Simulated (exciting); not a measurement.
Consider MgF2, space group Pa-3.

```
Mg F
1.0
     4.76150    0.00000    0.00000
     0.00000    4.76150    0.00000
     0.00000    0.00000    4.76150
Mg F
4 8
Cartesian
  0.0000 2.3807 2.3807
  2.3807 2.3807 0.0000
  2.3807 0.0000 2.3807
  0.0000 0.0000 0.0000
  1.6432 0.7376 4.0239
  0.7376 4.0239 1.6432
  4.0239 1.6432 0.7376
  3.1183 3.1183 3.1183
  3.1183 4.0239 0.7376
  4.0239 0.7376 3.1183
  0.7376 3.1183 4.0239
  1.6432 1.6432 1.6432
```

Absorber: atom 1, with 6 F at 1.95 Å (distorted octahedral, site symmetry -3). Method: exciting, all-electron LAPW+lo, LDA, exchange and screened direct term (singlet BSE), 3×3×3 shifted k points, 37 conduction bands, |G+q| up to 3 bohr⁻¹, full RPA screening with nempty = 68, Lorentzian half width 0.45 eV.

**Question.** Predict the Mg K near-edge structure at this level.

Bound core exciton? Yes on this mesh: the first bright state (over 5 % of the brightest) lies at -0.65 eV from the Kohn–Sham onset and at -1.09 eV from the lowest bare transition of its own mesh; weaker or dark states reach down to -2.40 eV. Maxima (height): 0.5 eV (1.00), 1.4 eV (1.00), 5.7 eV (0.77), 7.6 eV (0.60), 13.4 eV (0.24) and 16.3 eV (0.20).

Energy from the Kohn–Sham onset, core level to the lowest empty state found on the meshes used; Im ε in relative units:

| E (eV) | Im ε |
| --- | --- |
| -4.5 | 0.02 |
| -4.0 | 0.03 |
| -3.5 | 0.04 |
| -3.0 | 0.04 |
| -2.5 | 0.06 |
| -2.0 | 0.08 |
| -1.5 | 0.12 |
| -1.0 | 0.23 |
| -0.5 | 0.47 |
| 0.0 | 0.79 |
| 0.5 | 1.00 |
| 1.0 | 0.96 |
| 1.5 | 0.99 |
| 2.0 | 0.88 |
| 2.5 | 0.83 |
| 3.0 | 0.80 |
| 3.5 | 0.70 |
| 4.0 | 0.63 |
| 4.5 | 0.66 |
| 5.0 | 0.66 |
| 5.5 | 0.74 |
| 6.0 | 0.69 |
| 6.5 | 0.53 |
| 7.0 | 0.50 |
| 7.5 | 0.59 |
| 8.0 | 0.57 |
| 8.5 | 0.54 |
| 9.0 | 0.48 |
| 9.5 | 0.44 |
| 10.0 | 0.34 |
| 10.5 | 0.28 |
| 11.0 | 0.24 |
| 11.5 | 0.21 |
| 12.0 | 0.18 |
| 12.5 | 0.17 |
| 13.0 | 0.21 |
| 13.5 | 0.24 |
| 14.0 | 0.17 |
| 14.5 | 0.14 |
| 15.0 | 0.14 |
| 15.5 | 0.16 |
| 16.0 | 0.19 |
| 16.5 | 0.20 |
| 17.0 | 0.18 |

Binding energies aren't converged on 27 k points, and fine structure above the first lines is partly noise of the mesh. Exchange and the short-range direct term aren't converged in the kernel cutoff. The zero comes from the unshifted 3×3×3 ground-state mesh; it is exact only where the band minimum lies on that mesh. The structure is a published determination, not relaxed.

Wall times in the study that this comes from, which may hold more runs than are used here (exciting, LDA, LAPW, MgF2, 12 atoms, k-mesh 3×3×3), all on 2 MPI ranks of Arm Neoverse V2, shared host:

| run | empty bands | runs | wall time |
| --- | --- | --- | --- |
| SCF | – | 2 | 1.7 to 1.9 min each |
| core-level BSE | 37 | 1 | 26 min |

Each time is that of one step. Some steps read the files of earlier runs, which need not all be listed here.

[Banner, clock and machine lines of the logs are left out without a mark of their own.]

[Logs are printed without paths, hosts, clocks, repeated set-up lines and the standing remarks that a program may print on its own settings, such as how far it seeks lower states.]

[Hosts, paths, dates, database ids (printed as entryN), source tags and the programs' standing remarks are cut or masked in the printed files.]
